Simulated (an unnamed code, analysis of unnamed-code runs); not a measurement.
# The vacancy V_O (F centre) in SiO2 (P3_121) at charge 0

Wanted: the geometry of V_O (F centre) at charge 0 in SiO2 (P3_121), and the states that it brings. We take a cell of 216 host atoms with 1 O taken out.

Method: plane-wave PAW DFT, PBE; relaxation and single points of a defect supercell, in the unnamed code.

## 1. The structure

The cell holds 215 atoms: 72 Si and 143 O. Cell: a = 14.908 Å, b = 14.908 Å, c = 15.063 Å, α = 70.3°, β = 70.3°, γ = 71.4°. It derives from SiO2 (space group P3_121). Nearest the centre at fractional (0.488, 0.409, 0.479): Si128 at 1.63 Å, Si184 at 1.63 Å, O28 at 2.63 Å, O186 at 2.65 Å, O83 at 2.65 Å, O136 at 2.65 Å, O142 at 2.68 Å, O140 at 2.68 Å.

Screening for the image-charge correction: ε∞ = (2.43, 2.43, 2.45), ε0 = (4.56, 4.56, 4.79), from a response run on this crystal (DFPT, PBE) at that run's own cell.

The cell's shortest repeat is 14.9 Å.

## 2. Relaxing the atoms, PBE

Each atom starts 0.05 Å or so off its site in a random direction. Forces are taken at the zone centre alone.

q0.relax_smeared/input.yaml reads:

```yaml
crystal:
  lattice:
    - [-2.51051371, 4.3483373, 5.50947604]
    - [5.02102743, 0.0, 5.50947604]
    - [2.51051371, 4.3483373, 0.0]
  atoms:
    - { symbol: Si, position: [0.428373, 0.90496033, 0.571627] }
    - { symbol: Si, position: [0.928373, 0.40496033, 0.071627] }
    - { symbol: Si, position: [0.071627, 0.59503967, 0.40496033] }
    - { symbol: Si, position: [0.571627, 0.09503967, 0.90496033] }
    - { symbol: Si, position: [0.0, 0.0, 0.52341267] }
    - { symbol: Si, position: [0.5, 0.5, 0.02341267] }
    - { symbol: O, position: [0.02322688, 0.18208918, 0.23240853] }
    - { symbol: O, position: [0.52322688, 0.68208918, 0.73240853] }
    - { symbol: O, position: [0.47657355, 0.06207584, 0.68228875] }
    - { symbol: O, position: [0.97657355, 0.56207584, 0.18228875] }
    - { symbol: O, position: [0.30817366, 0.56380907, 0.27732863] }
    - { symbol: O, position: [0.80817366, 0.06380907, 0.77732863] }
    - { symbol: O, position: [0.47677312, 0.31791082, 0.93772459] }
    - { symbol: O, position: [0.97677312, 0.81791082, 0.43772459] }
    - { symbol: O, position: [0.02342645, 0.43792416, 0.72093815] }
    - { symbol: O, position: [0.52342645, 0.93792416, 0.22093815] }
    - { symbol: O, position: [0.19182634, 0.93619093, 0.64931135] }
    - { symbol: O, position: [0.69182634, 0.43619093, 0.14931135] }
  supercell: [2, 2, 3]
  defects: [{ vacancy: 31 }]
basis:
  ecutwfc: 420
  xc_grid: 2
hamiltonian:
  xc: pbe
kpoints:
  mp_grid: { grid: [1, 1, 1] }
scf:
  occupations: { method: fermi_dirac, width: 0.01 }
  max_iter: 60
output:
  forces: true
  charged_corrections: { epsilon: [2.43, 2.43, 2.45], static_epsilon: [4.56, 4.56, 4.79] }
relax:
  f_tol: 0.01
  max_steps: 80
  random_displacement: { amplitude: 0.05, seed: 7 }
checkpoint:
  write: "../q0.relax_smeared.run"
  compress: false
  write_wavefunctions: true
  write_every: 100000
```

On the command line:

```bash
$ dft run input.yaml --threads 4 --pin off --max-ram 18841MiB --backend cpu --events-out ev --progress --plain --runs-dir out
```

Numbers of over 12 decimals in the logs are rounded to 6 here.

The program printed:

```text
[... repeated set-up lines and file paths are left out, and long positions are rounded to six places ...]
Engine: dft, aarch64-unknown-linux-gnu
Pseudopotentials: kind: paw
Pseudopotential: Si, paw, valence charge 4, recommended cutoff 420 eV (normal), Si.paw
Pseudopotential: O, paw, valence charge 6, recommended cutoff 420 eV (normal), O.paw
Functional definition: PBE
  parameter kappa = 0.804
  parameter beta = 0.066725
  exchange = pbe_x(kappa = kappa, mu = beta*pi^2/3)
  correlation = pbe_c(beta = beta)
Crystal: 215 atoms, lattice volume = 2886.937 Å³
Basis set: ecut = 420 eV, 56409 PW (Γ), exchange–correlation on 200×200×216 points (8 copies of the dense FFT grid, shifted against one another)
Bands: 788, of which v1, the nominal top of the filled ones, is band 573 counted from 1 (572 counted from 0)
Symmetry: 1 space group operations
k-points: 1
Non-local potential: Si, projectors of the file, l = 0: 2, l = 1: 2, l = 2: 2
Non-local potential: O, projectors of the file, l = 0: 2, l = 1: 2, l = 2: 1
PAW form: soft (Blöchl's): semilocal exchange-correlation on the pseudo side does not see the compensation charge
PAW one-centre angular grid: Si, 110 points (default); XC on 64 Gauss nodes
PAW one-centre angular grid: O, 110 points (default); XC on 64 Gauss nodes
Initial density: superposition of atomic densities (neutral atoms: chi_scale 0, normalization atom), corrected by the library's trained network
Initial wavefunctions: pseudopotential atomic-orbital guess
Functional: x = pbe(κ = 0.804, μ = 0.219515), c = pbe(β = 0.066725)
SCF iter   1: F=—  HF=-127154.140250 eV  |F-HF|=—  |Δ(HF+E_count)|=         —  Δρ=1.69e-3  dr2=8.43e-2  ethr=1.77e-3  ⟨swp⟩=6.0  Hψ=3808  notcnv=0  defer=120
preconditioner: auto → Resta (q_TF=auto, 2.339 Å⁻¹)  ε∞=3.0  [insulator: Δε(μ)=3.615 eV  Ē_g=16.549 eV  σ=0.010 eV  W_gap=1.00  n_scr=624 (ndim 8)  ℏωp=23.4 eV  f_vac=0.150  D(μ)=0.00/eV (n_scr^D=0)  ε∞_Penn≈3.0]
SCF iter   2: F=—  HF=-127154.166481 eV  |F-HF|=—  |Δ(HF+E_count)|=   2.62e-2  Δρ=7.30e-4  dr2=1.61e-2  ethr=7.36e-6  ⟨swp⟩=2.0  Hψ=1345  notcnv=0  defer=207
SCF iter   3: F=—  HF=-127154.175931 eV  |F-HF|=—  |Δ(HF+E_count)|=   9.45e-3  Δρ=2.87e-4  dr2=3.65e-3  ethr=1.40e-6  ⟨swp⟩=2.0  Hψ=1015  notcnv=0  defer=207
SCF iter   4: F=—  HF=-127154.177167 eV  |F-HF|=—  |Δ(HF+E_count)|=   1.24e-3  Δρ=9.03e-5  dr2=2.65e-4  ethr=3.19e-7  ⟨swp⟩=2.0  Hψ=1019  notcnv=0  defer=207
SCF iter   5: F=—  HF=-127154.182668 eV  |F-HF|=—  |Δ(HF+E_count)|=   5.50e-3  Δρ=5.73e-5  dr2=6.97e-5  ethr=2.32e-8  ⟨swp⟩=2.0  Hψ=1355  notcnv=0  defer=207
SCF iter   6: F=—  HF=-127154.182662 eV  |F-HF|=—  |Δ(HF+E_count)|=   5.54e-6  Δρ=1.39e-5  dr2=4.52e-6  ethr=6.08e-9  ⟨swp⟩=2.0  Hψ=1147  notcnv=0  defer=207
SCF iter   7: F=-127154.182666 eV  HF=-127154.182665 eV  |F-HF|=3.80e-7  |Δ(HF+E_count)|=   3.20e-6  Δρ=3.50e-6  dr2=3.81e-7  ethr=2.18e-10  ⟨swp⟩=4.0  Hψ=2248  notcnv=0
SCF 1 converged in 7 iterations: F = -127154.182666 eV  dr2 = 3.81e-7
  greatest PAW one-centre occupation: 0.866 electrons in one spin orbital (limit 2), on the O atom at site 16 (counted from 0), in its partial waves of l = 0
relax step   1: F+E_penalty+E_count = -127154.18266563 eV  Δ(F+E_penalty+E_count) = +0.000e0 eV  max|allowed force component| = 3.865e0 eV/Å  Δτ_max = 0.0000 Å  (7 SCF iters, dr2 threshold 2.50e-6 eV, accepted)
[... the SCF cycles and remarks between the steps are left out from here to the last step ...]
relax step   2: F+E_penalty+E_count = -127159.42515633 eV  Δ(F+E_penalty+E_count) = -5.242e0 eV  max|allowed force component| = 2.520e0 eV/Å  Δτ_max = 0.1965 Å  (6 SCF iters, dr2 threshold 1.00e-4 eV, accepted)
relax step   3: F+E_penalty+E_count = -127162.58851360 eV  Δ(F+E_penalty+E_count) = -3.163e0 eV  max|allowed force component| = 1.129e0 eV/Å  Δτ_max = 0.1978 Å  (7 SCF iters, dr2 threshold 1.00e-4 eV, accepted)
relax step   4: F+E_penalty+E_count = -127163.10481899 eV  Δ(F+E_penalty+E_count) = -5.163e-1 eV  max|allowed force component| = 5.634e-1 eV/Å  Δτ_max = 0.2000 Å  (6 SCF iters, dr2 threshold 1.00e-4 eV, accepted)
relax step   5: F+E_penalty+E_count = -127163.17075303 eV  Δ(F+E_penalty+E_count) = -6.593e-2 eV  max|allowed force component| = 6.999e-2 eV/Å  Δτ_max = 0.0873 Å  (6 SCF iters, dr2 threshold 6.38e-5 eV, accepted)
relax step   6: F+E_penalty+E_count = -127163.17556722 eV  Δ(F+E_penalty+E_count) = -4.814e-3 eV  max|allowed force component| = 4.399e-2 eV/Å  Δτ_max = 0.0445 Å  (7 SCF iters, dr2 threshold 3.06e-7 eV, accepted)
relax step   7: F+E_penalty+E_count = -127163.17599104 eV  Δ(F+E_penalty+E_count) = -4.238e-4 eV  max|allowed force component| = 2.861e-2 eV/Å  Δτ_max = 0.0066 Å  (7 SCF iters, dr2 threshold 1.21e-7 eV, accepted)
relax step   8: F+E_penalty+E_count = -127163.17604822 eV  Δ(F+E_penalty+E_count) = -5.719e-5 eV  max|allowed force component| = 1.005e-2 eV/Å  Δτ_max = 0.0023 Å  (5 SCF iters, dr2 threshold 3.23e-7 eV, accepted)
SCF iter   1: F=—  HF=-127163.170522 eV  |F-HF|=—  |Δ(HF+E_count)|=         —  Δρ=4.18e-5  dr2=3.27e-5  ethr=2.86e-8  ⟨swp⟩=5.0  Hψ=1859  notcnv=0  defer=211
SCF iter   2: F=—  HF=-127163.176063 eV  |F-HF|=—  |Δ(HF+E_count)|=   5.54e-3  Δρ=2.28e-5  dr2=9.82e-6  ethr=2.85e-9  ⟨swp⟩=2.0  Hψ=1480  notcnv=0  defer=211
SCF iter   3: F=—  HF=-127163.176062 eV  |F-HF|=—  |Δ(HF+E_count)|=   1.60e-6  Δρ=6.48e-6  dr2=7.96e-7  ethr=8.57e-10  ⟨swp⟩=2.0  Hψ=1104  notcnv=0  defer=211
SCF iter   4: F=-127163.176062 eV  HF=-127163.176062 eV  |F-HF|=6.48e-9  |Δ(HF+E_count)|=   1.40e-7  Δρ=2.12e-6  dr2=8.27e-8  ethr=8.73e-12  ⟨swp⟩=2.0  Hψ=2511  notcnv=0
SCF 9 converged in 4 iterations: F = -127163.176062 eV  dr2 = 8.27e-8
relax step   9: F+E_penalty+E_count = -127163.17606170 eV  Δ(F+E_penalty+E_count) = -1.347e-5 eV  max|allowed force component| = 2.686e-3 eV/Å  Δτ_max = 0.0009 Å  (4 SCF iters, accepted)
NSCF: frozen V_eff on 1 k-points
the band table was solved once a step of the walk had ended and its energy, with any forces and stress, was formed, with the checks that follow a solve (3452 applications of the Hamiltonian). They found nothing against the state; [...]
SCF converged after 4 iterations
Free energy (F): -127163.176062 eV
Harris-Foulkes:  -127163.176062 eV  (|F-HF|=6.48e-9)
Internal energy: -127163.176062 eV  (E = F + TS)
E sigma→0 (E₀):  -127163.176062 eV
Fermi energy:    5.041913 eV
--- Per-component energies (eV) ---
  E_band       = -5480.571785
  E_kinetic    = 28715.604877
  E_local      = -73169.506290  (includes V_loc(G=0)·N_el)
  E_nonlocal   = 8577.561864
  E_hartree    = 26400.916360
  E_xc         = -14605.176936
  E_vxc        = -16940.469757  (∫ρ·V_xc dr)
  E_paw        = -59679.400713  (= ΣΔE_a)
  E_vpaw       = -5465.955330  (= ΣTr[D̂ρ^β])
  E_aug_tail   = 0.371479  (compensation charges beyond the density's cutoff)
  E_ewald      = -43403.546701
  E_smearing   = -0.000000  (= −TS)
  E_closure    = 0.000000  (closes the sum)
  Σ components = -127163.176062   (vs F -127163.176062, Δ=0.00e0)
--- Forces (eV/Å), atoms counted from 1 ---
  atom   1  Si    -0.00028830    -0.00066305    -0.00008571
  atom   2  Si     0.00001850     0.00031984    -0.00063084
  [... 23 atoms left out ...]
  atom  26  O     -0.00008451    -0.00026182     0.00081572
  [... 1 atom left out ...]
  atom  28  O      0.00023642     0.00057273     0.00051219
  [... 16 atoms left out ...]
  atom  45  O     -0.00024784    -0.00090765    -0.00007203
  [... 37 atoms left out ...]
  atom  83  O     -0.00171609    -0.00020565     0.00118713
  [... 44 atoms left out ...]
  atom 128  Si    -0.00146032     0.00048982    -0.00151097
  [... 7 atoms left out ...]
  atom 136  O      0.00140491    -0.00051299    -0.00141578
  [... 3 atoms left out ...]
  atom 140  O     -0.00082285    -0.00110119     0.00092937
  [... 1 atom left out ...]
  atom 142  O      0.00080984    -0.00063363    -0.00028487
  [... 41 atoms left out ...]
  atom 184  Si     0.00165643     0.00060677     0.00147818
  [... 1 atom left out ...]
  atom 186  O      0.00031004     0.00010523    -0.00021385
  [... 29 atoms left out ...]
  max |Σ_I F_I| component: 1.24e-4 eV/Å
--- Band table (eV) ---
  k-point 0: bands = ["-17.2496", "-17.0050", "-17.0026", "-16.9993", [... 780 left out ...] "13.7259", "13.7496", "13.7667", "13.7775"]
--- Relaxed structure (9 steps of the walk, 9 accepted, 0 SCFs on fresh bases) ---
  F+E_penalty+E_count = -127163.17606170 eV   max|allowed force component| = 2.686e-3 eV/Å
  atoms:
    - { symbol: Si, position: [0.214683, 0.452849, 0.189889] }
    - { symbol: Si, position: [0.464777, 0.201029, 0.029034] }
    [... 23 atoms left out ...]
    - { symbol: O, position: [0.259068, 0.341816, 0.575667] }
    [... 1 atom left out ...]
    - { symbol: O, position: [0.481066, 0.293465, 0.402439] }
    [... 16 atoms left out ...]
    - { symbol: O, position: [0.480226, 0.281344, 0.740710] }
    [... 37 atoms left out ...]
    - { symbol: O, position: [0.404165, 0.498833, 0.582555] }
    [... 44 atoms left out ...]
    - { symbol: Si, position: [0.535312, 0.316016, 0.468892] }
    [... 7 atoms left out ...]
    - { symbol: O, position: [0.654141, 0.289097, 0.421742] }
    [... 3 atoms left out ...]
    - { symbol: O, position: [0.512407, 0.237689, 0.576007] }
    [... 1 atom left out ...]
    - { symbol: O, position: [0.595460, 0.459532, 0.544003] }
    [... 41 atoms left out ...]
    - { symbol: Si, position: [0.504438, 0.476508, 0.497243] }
    [... 1 atom left out ...]
    - { symbol: O, position: [0.507287, 0.575880, 0.406074] }
    [... 29 atoms left out ...]
```

The job ended after 11 min (4 threads of Arm Neoverse V1, shared host; peak memory 6.1 GiB; 43 min of CPU time).

Relaxation path:

```csv
step,energy less that of the first step (eV),largest force component (eV/Å)
1,0.0000,3.8650
2,-5.2425,2.5197
3,-8.4058,1.1292
4,-8.9222,0.5634
5,-8.9881,0.0700
6,-8.9929,0.0440
7,-8.9933,0.0286
8,-8.9934,0.0101
9,-8.9934,0.0027
```

The atoms that moved most (Å, from the sites as typed, ahead of the random displacement, the mean shift of all atoms taken out):

```csv
atom,dx,dy,dz,length
O83,-0.409,-0.130,-0.364,0.563
Si184,-0.340,-0.101,-0.211,0.412
O84,-0.278,0.050,0.175,0.332
O140,0.200,0.035,0.213,0.295
O186,-0.168,-0.101,-0.215,0.291
Si128,0.191,0.001,0.198,0.275
O100,-0.179,-0.052,-0.144,0.236
O28,0.222,0.044,0.057,0.233
```

The largest force component ends at 0.0027 eV/Å, within the tolerance of 0.01 eV/Å. The energy fell by 8.99 eV, counted from the randomly displaced start.

The atoms nearest to the centre after the run:

```csv
atom,distance (Å)
Si184,1.236
Si128,1.373
O83,2.193
O28,2.421
O186,2.425
O140,2.456
O142,2.526
O136,2.613
```

Among the atoms that came to bonding distance: Si128–Si184 2.44 Å (from 3.12).

(Part 1 of 2 ends here.)

[Logs are printed without paths, hosts, clocks, repeated set-up lines and the standing remarks that a program may print on its own settings, such as how far it seeks lower states.]

[Hosts, paths, dates, database ids (printed as entryN), source tags and the programs' standing remarks are cut or masked in the printed files.]

[A defect's name tells the site on which it was built; relaxed atoms can leave that site.]

[For some hosts the program warned that the k-mesh of the response run may be too coarse for force constants and the static dielectric constant; such warnings are not shown here.]
